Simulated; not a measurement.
# Calculated records

```xyz
3
Lattice="0.000 2.710 2.710 2.710 0.000 2.710 2.710 2.710 0.000" Properties=species:S:1:pos:R:3 pbc="T T T" subject="CaF2 (Fm-3m): relaxation for a chemical potential" method="plane-wave PAW DFT, PBEsol; relaxation of a reference phase for chemical potentials; PAW set soft_1" program="unnamed code" settings="cutoff 420 eV, 8×8×8 k-mesh, smearing width 0.01 eV, PAW set soft 1" cost="1 run, 2.6 s in all on 4 threads of Arm Neoverse V2, shared host (the runs of this entry)" formation_energy_from_ca_fcc_and_f_f2_molecule="-3.955 eV/atom" volume_per_atom_start_and_end="13.99 and 13.27 Å³" cell_vectors_at_the_end_lengths="3.833, 3.833, 3.833 Å"
Ca    0.000    0.000    0.000
F     4.065    4.065    4.065
F     1.355    1.355    1.355
```

[Logs are printed without paths, hosts, clocks, repeated set-up lines and the standing remarks that a program may print on its own settings, such as how far it seeks lower states.]

[Hosts, paths, dates, database ids (printed as entryN), source tags and the programs' standing remarks are cut or masked in the printed files.]
